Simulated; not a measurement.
# Charge state +1 of Cl_O in Al2O3 (R-3c), part 2 of 2

Wanted: the geometry of Cl_O at charge +1 in Al2O3 (R-3c), and the states that it brings. We take a cell of 80 host atoms with 1 O taken out and 1 Cl put in.

Plane-wave PAW DFT, PBEsol; relaxation and single points of a defect supercell at fixed charge in a uniform background.

So far: Starting point; Relaxation, PBEsol.

## Step 3: Single point on the relaxed structure

Level of this step: plane-wave PAW DFT, PBEsol; single point of a charged defect supercell on the structure relaxed with PBEsol; PAW set soft_1.

The relaxed structure is kept and the sampling changed to a 2×2×2 shifted mesh. This run also reports how far each state near the gap is spread.

The sampling is now a 2×2×2 shifted mesh.

qp1.point/input.yaml

```yaml
crystal:
  checkpoint: "../qp1.relax.run"
  host: checkpoint
total_charge: 1
basis:
  ecutwfc: 420
  xc_grid: 2
hamiltonian:
  xc: pbesol
  pseudopotentials: { kind: paw, paw: { folder: soft_1 }, xc_functional: pbe }
kpoints:
  mp_grid: { grid: [2, 2, 2], shift: [0.5, 0.5, 0.5] }
scf:
  occupations: { method: fermi_dirac, width: 0.01 }
  max_iter: 80
output:
  forces: true
  eigenvalues: true
  charged_corrections:
    epsilon: [3.29, 3.29, 3.26]
    static_epsilon: [9.66, 9.66, 11.75]
    defect_position: [0.625, 0.277916, 0.472084]
  eigenstates: { localisation: true }
  populations: true
  band_densities: [{ bands: [v1, v1] }, { bands: [c1, c1] }]
  write_density: true
  write_potential: true
  volumetric_format: npy
checkpoint:
  read: "../qp1.relax.run"
  write: "../qp1.point.run"
  compress: false
  write_wavefunctions: false
  write_every: 100000
```

The run is started by

```sh
> dft run input.yaml --threads 4 --pin off --max-ram 7536MiB --backend cpu --events-out ev --progress --plain --runs-dir out
```

Numbers of over 12 decimals in the logs are rounded to 6 here.

The program printed:

```text
[...]
Warning: the atoms were moved onto the symmetric positions of the space group found under crystal.symmetry.tolerance 1.0e-5 (fractional; [...]
Warning: checkpoint.read: the run can stay near the saved state's solution: 30 site(s) moved relative to the saved geometry (max |Δs| = 7.017e-6 fractional); [...]
crystal.checkpoint: the structure is that of <dir>, a `relax` run, at its step 6: its result, under pbesol at a charge of 1 e; 80 atoms read, 0 with a starting moment; crystal.structure_sha256 for this input is
[...]
Crystal: 80 atoms, lattice volume = 684.717 Å³
Basis set: ecut = 420 eV, 13355 PW (Γ), exchange–correlation on 144×144×144 points (8 copies of the dense FFT grid, shifted against one another)
Bands: 272, of which v1, the nominal top of the filled ones, is band 192 counted from 1 (191 counted from 0)
Symmetry: 2 space group operations
[...]
k-points: 3 of 8 (time reversal used)
[...]
iter 1 solved again at ethr=2.47e-7 eV; its pass at ethr=3.10e-3 eV (dr2=9.48e-4 eV) is discarded
[...]
SCF iter   6: F=-44338.526009 eV  HF=-44338.526009 eV  |F-HF|=3.03e-9  |Δ(HF+E_count)|=   6.09e-8  Δρ=1.17e-6  dr2=7.64e-9  ethr=2.60e-11  ⟨swp⟩=6.0  Hψ=4686  notcnv=0
SCF 1 converged in 6 iterations: F = -44338.526009 eV  dr2 = 7.64e-9
[...]
SCF converged after 6 iterations
Free energy (F): -44338.526009 eV
[...]
Internal energy: -44338.526009 eV  (E = F + TS)
E sigma→0 (E₀):  -44338.526009 eV
Fermi energy:    10.879511 eV
[...]
--- Forces (eV/Å), atoms counted from 1 ---
  atom   1  Al     0.00078026    -0.00059240     0.00625202
  atom   2  Al    -0.00490193    -0.00159549    -0.00931713
  [... 13 atoms left out ...]
  atom  16  O      0.00805020     0.00721416     0.00184626
  [... 1 atom left out ...]
  atom  18  O     -0.00603917     0.00810115    -0.00014707
  [... 22 atoms left out ...]
  atom  41  Al     0.00383270     0.00344745     0.00931713
  [... 3 atoms left out ...]
  atom  45  O      0.00965479     0.00187516    -0.00188612
  [... 3 atoms left out ...]
  atom  49  Cl     0.00601657    -0.01042101     0.00000000
  [... 3 atoms left out ...]
  atom  53  Al    -0.00151942     0.00048949     0.00362555
  atom  54  Al     0.00033580     0.00156060    -0.00362555
  [... 3 atoms left out ...]
  atom  58  O     -0.00399622     0.00928065     0.00014707
  [... 21 atoms left out ...]
  atom  80  O     -0.01027275    -0.00336460    -0.00184626
  max |Σ_I F_I| component: 2.32e-6 eV/Å
[...]
F Makov-Payne    = n/a  (the rows are of the electrons' constant alone; dft place-levels tells what screens the charge)
[...]
--- Band table (eV) ---
[...]
[... further k-points left out ...]
--- Löwdin populations: 80 sites ---
  site symbol       q [e]
     0     Al      1.7302
     1     Al      1.8158
  [... 13 atoms left out ...]
    15      O      6.7693
  [... 1 atom left out ...]
    17      O      6.7681
  [... 22 atoms left out ...]
    40     Al      1.8158
  [... 3 atoms left out ...]
    44      O      6.7701
  [... 3 atoms left out ...]
    48     Cl      6.8843
  [... 3 atoms left out ...]
    52     Al      1.7819
    53     Al      1.7819
  [... 3 atoms left out ...]
    57      O      6.7681
  [... 21 atoms left out ...]
    79      O      6.7693
  spilling = 0.007951 (of n_electrons = 384.000000)
--- Band densities, each state counted as filled ---
  window                                       electrons  max residual (eV)  cut levels
  bands: [v1, v1]                               2.000000             3.4e-9           0
  bands: [c1, c1]                               2.000000             9.3e-5           0
```

It took 51 s on 4 threads of Arm Neoverse V1, shared host; peak memory 2.8 GiB; 3.3 min of CPU time.

Under PBEsol at a 2×2×2 shifted mesh the largest force component on this structure is 0.01 eV/Å.

States next to the filling edge at the first k-point, on the run's own zero (eigenstates.tsv). The participation number counts the atoms that a state is spread over, of 80; bands count from 0.

| spin | band | energy (eV) | occupation | participation | largest share on | share |
| --- | --- | --- | --- | --- | --- | --- |
| both | 186 | 7.437 | 2.00 | 36.7 | O36 | 0.07 |
| both | 187 | 7.469 | 2.00 | 36.7 | O10 | 0.06 |
| both | 188 | 7.483 | 2.00 | 41.5 | O59 | 0.04 |
| both | 189 | 7.495 | 2.00 | 34.5 | O47 | 0.07 |
| both | 190 | 7.628 | 2.00 | 48.4 | O16 | 0.03 |
| both | 191 | 7.691 | 2.00 | 43.8 | O26 | 0.04 |
| both | 192 | 14.068 | 0.00 | 79.1 | O7 | 0.01 |
| both | 193 | 15.457 | 0.00 | 11.0 | Cl49 | 0.24 |
| both | 194 | 15.517 | 0.00 | 69.8 | Cl49 | 0.04 |
| both | 195 | 15.794 | 0.00 | 9.8 | Cl49 | 0.26 |
| both | 196 | 16.289 | 0.00 | 22.1 | Cl49 | 0.17 |

Under PBEsol at the first k-point of a 2×2×2 shifted mesh, the highest filled state is spread over 44 of 80 atoms, and the lowest empty one, 6.38 eV above it, is spread over 79 of 80 atoms.

Löwdin populations of the atoms near the centre, and their excess over far atoms of the same element, which can also hold differences between inequivalent host sites (the log counts sites from 0):

| atom | distance from the centre (Å) | electrons | excess |
| --- | --- | --- | --- |
| Cl49 | 0.15 | 6.884 | - |
| Al54 | 2.14 | 1.782 | 0.046 |
| Al53 | 2.15 | 1.782 | 0.046 |
| Al41 | 2.20 | 1.816 | 0.080 |
| Al2 | 2.20 | 1.816 | 0.080 |
| O80 | 2.53 | 6.769 | -0.001 |
| O16 | 2.53 | 6.769 | -0.001 |
| O58 | 2.66 | 6.768 | -0.002 |

Smooth density of the highest filled band in the ac plane at fractional y = 0.278, through the centre, with atoms of Al and O and Cl within 0.45 Å of it.

Values in units of 1e-2 Å⁻³, 13 rows by 16 columns, each cell a mean:
```
0.0 1.1 3.2 0.2 0.1 0.7 1.2 0.2 0.0 1.4 3.7 0.2 0.1 0.6 1.1 0.2
0.0 0.1 0.5 0.3 0.1 0.1 0.1 0.0 0.0 0.1 0.7 0.4 0.1 0.0 0.1 0.0
0.1 0.1 0.0 0.0 0.0 0.0 0.0 0.0 0.2 0.2 0.0 0.0 0.0 0.0 0.0 0.0
0.0 0.2 0.1 0.0 0.0 0.0 0.1 0.0 0.1 0.2 0.1 0.0 0.0 0.0 0.0 0.0
0.0 0.0 0.0 0.0 0.1 0.1 0.0 0.0 0.0 0.1 0.1 0.0 0.1 0.1 0.0 0.0
0.1 0.6 0.3 0.0 0.2 1.6 0.6 0.0 0.3 1.2 0.7 0.1 0.2 1.5 0.8 0.0
0.1 2.0 3.0 0.2 0.1 1.7 2.2 0.2 0.3 1.6 1.9 0.4 0.1 1.9 2.4 0.3
0.0 0.7 1.6 0.2 0.1 0.3 0.5 0.1 0.1 0.9 1.5 0.6 0.1 0.3 0.5 0.1
0.1 0.0 0.1 0.1 0.0 0.0 0.0 0.0 0.3 0.2 0.3 0.4 0.1 0.0 0.0 0.0
0.1 0.1 0.0 0.0 0.0 0.0 0.0 0.0 0.2 0.4 0.1 0.0 0.0 0.0 0.0 0.0
0.0 0.1 0.1 0.0 0.0 0.0 0.0 0.0 0.0 0.1 0.0 0.0 0.0 0.0 0.0 0.0
0.1 0.1 0.0 0.0 0.2 0.3 0.1 0.0 0.1 0.2 0.1 0.0 0.3 0.5 0.1 0.0
0.1 1.6 1.2 0.1 0.1 1.3 1.0 0.1 0.1 2.1 1.7 0.1 0.2 2.8 1.7 0.1
```
Columns run along a (10.3 Å), rows up along c (10.3 Å). Atoms in or near the plane, at fractional coordinates: Al at (0.32, 0.32), O at (0.12, 0.47), Al at (0.33, 0.82), O at (0.37, 0.53), O at (0.13, 0.97), Al at (0.86, 0.30), O at (0.87, 0.03), Cl at (0.62, 0.46), Al at (0.82, 0.83), O at (0.88, 0.53), O at (0.63, 0.97).

Smooth density of the lowest empty band in the ac plane at fractional y = 0.278, through the centre, with atoms of Al and O and Cl within 0.45 Å of it.

Ten steps, logarithmic in the rise over the least value, from '_' (0.03 × 1e-2 Å⁻³) to '@' (3.55 × 1e-2 Å⁻³), each cell a mean:
```
==::##@@@@**::====::++**--::--::==%%@@%%==--==::--++==::==
==----##%%##--==++==--::....--==::==%%%%++::====--::....--
====--::----::==++++++==--::::----::::--::::========------
::::--------==++++====++++==::..::--------==++==--======--
..__..--====++++**++====++==::....::==++++++**++========--
........--++++++****++++++++--..::..--++++******++========
--::::..--++++++++++++++++====::::::::++****++++++++======
====------++++++============----::::::==++**++++==========
==========++====------==----::::::::--==++++==----========
::::::--==++==::......------..______::--====::....::--====
....==--::====::::++==::::--....====--::--::__==**==::--==
::--##%%**::----..**##++..::::..++****==..::..--####==::--
--::##@@@@**::----::++++::..::__==****++--..::..--++==::--
==----##%%##----====--::....::....==****==::--==--::::::--
====--..----..--====++==--::::::....--++==::--==++======--
::::--------==++++====++++--::....________..--==========--
..____::--==++++**++========::____..::::::::--====----====
::..::..::==++++****++======--......----==--==============
==--::::::==++++++++++++======--::::--==++============++++
++++==----==++++==================--==++++++==========++++
++++++++========----================++++++++------======++
------==++++==--....::--====--::::--==++++==::....::==++==
::..==----====--..====::--==--..--==::==++==..==**==::====
----##%%**::==--..++##++::----..**%%##==--==::--####==--==
```
Columns run along a (10.3 Å), rows up along c (10.3 Å). Atoms in or near the plane, at fractional coordinates: Al at (0.32, 0.32), O at (0.12, 0.47), Al at (0.33, 0.82), O at (0.37, 0.53), O at (0.13, 0.97), Al at (0.86, 0.30), O at (0.87, 0.03), Cl at (0.62, 0.46), Al at (0.82, 0.83), O at (0.88, 0.53), O at (0.63, 0.97).

Valence density in the ac plane at fractional y = 0.278, through the centre, with atoms of Al and O and Cl within 0.45 Å of it. It is the smooth field of the valence electrons, not physical close to the nuclei.

Ten steps, logarithmic in the rise over the least value, from '_' (0.0 e/Å³) to '@' (7.5 e/Å³), each cell a mean:
```
::++##@@@@##==----++####**==::--**@@@@%%**--::==**##**++--
::--++##%%%%++--::--==++++--::::==**%%%%**==::::--==++==--
::..::==++**++--::..::----::::....--==++++==::....::--::::
--::::..::::--::..____..::::::--::....::::::::..__..::::::
====--::..____..........::::--====--..____..........::::--
==++++==::________..::::::::--++++++--..______..::::::::--
--==++==--..________..::::::::--++++==::..______..::::::::
..::--==--::..________........::--====--....______........
..::::::::::::::::....____......::::::::::::::::..........
::------::::::--====--::....::--------::::::--====--......
--++****==::::--++##**++--::--==++++++==::::==**##**==::::
--**%%@@##++----++##%%##++----++********==::--++##%%**==::
--++%%@@@@##==----++####++--::==****++****==::==**####++--
::--++##%%##++--::--==++==--::::==********++--::--++++==--
....::--++++++--::..::----::::..::==++****++==::::::----::
::::::..::::--::..____..::::::::::::::======--::......::::
--====::..____..........::::--==--::......::::::......::--
==++++==::..______..::::::::--==++==::..______....::::::--
--==++++==::______....::::::::--====--::________..::::::::
::::--====::..______..........::------::..________....::::
..::::::::::::::::..............::::::::::::::::..........
::------::::::--====--::......::----::::::--======--......
--++**++==::::--++****++--::::==++**++--::--==**##**==::::
--**%%@@##++--::==**%%##++--::==##%%%%**--::--**%%%%**==::
```
Columns run along a (10.3 Å), rows up along c (10.3 Å). Atoms in or near the plane, at fractional coordinates: Al at (0.32, 0.32), O at (0.12, 0.47), Al at (0.33, 0.82), O at (0.37, 0.53), O at (0.13, 0.97), Al at (0.86, 0.30), O at (0.87, 0.03), Cl at (0.62, 0.46), Al at (0.82, 0.83), O at (0.88, 0.53), O at (0.63, 0.97).

From the caveats of place-levels on the PBEsol run of this state at a 2×2×2 shifted mesh, each cut to its opening words:

- charge +1: it parts from the run at its places by a charge that spreads by about 3.7 Å along one vector (1.4 Å or more is wide), by its potential at epsilon [3.29, 3.29, [...]
- charge +1: its displacements don't fall off away from the defect: farther atoms stand 0.012 Å off the host's places

## Step 4: Results

| Item | Value |
| --- | --- |
| charge | +1 |
| total moment | none, the run has no spin polarisation |
| energy gained in the first finished relaxation of this state as set up | 6.22 eV, from the randomly displaced start |
| largest displacement from the ideal sites | 0.34 Å |
| neighbours of Cl49 | Al 2.13, Al 2.13, Al 2.26, Al 2.26, O 2.66, O 2.66, O 2.69, O 2.69, O 2.69, O 2.69 Å |
| move of Cl49 off its site | 0.15 Å |
| highest filled state at the first k-point | spread over 44 of 80 atoms |
| lowest empty state at the first k-point | 6.38 eV above it, spread over 79 of 80 atoms |

**Reading.** At charge +1 the cell relaxes by 6.22 eV from its start (a figure that depends in part on that start) in its first finished relaxation; after the last one (PBEsol) atoms stand up to 0.34 Å from the ideal sites; at the first k-point the highest filled state is spread over 44 of 80 atoms and the lowest empty one lies 6.38 eV above it. place-levels (PBEsol) holds charge +1 at 0 μB, and puts (+1/0) at 6.06 eV (with band filling) above the valence top, with a gap of 6.04 eV. The energy fell by 6.216 eV from the randomly displaced start; against the sites as typed, Al41 ends farthest off, by 0.34 Å, once the mean shift is taken out. Against a neutral run at the same places, place-levels reads the difference in charge as wide (3.69 Å where it is widest against the cell, wide from 1.36 Å); the carrier so read can be that of either run. Keep in mind: PBEsol makes the gap too small and tends to spread out bound carriers.

[Logs are printed without paths, hosts, clocks, repeated set-up lines and the standing remarks that a program may print on its own settings, such as how far it seeks lower states.]

[Hosts, paths, dates, database ids (printed as entryN), source tags and the programs' standing remarks are cut or masked in the printed files.]

[A defect's name tells the site on which it was built; relaxed atoms can leave that site.]

[For some hosts the program warned that the k-mesh of the response run may be too coarse for force constants and the static dielectric constant; such warnings are not shown here.]
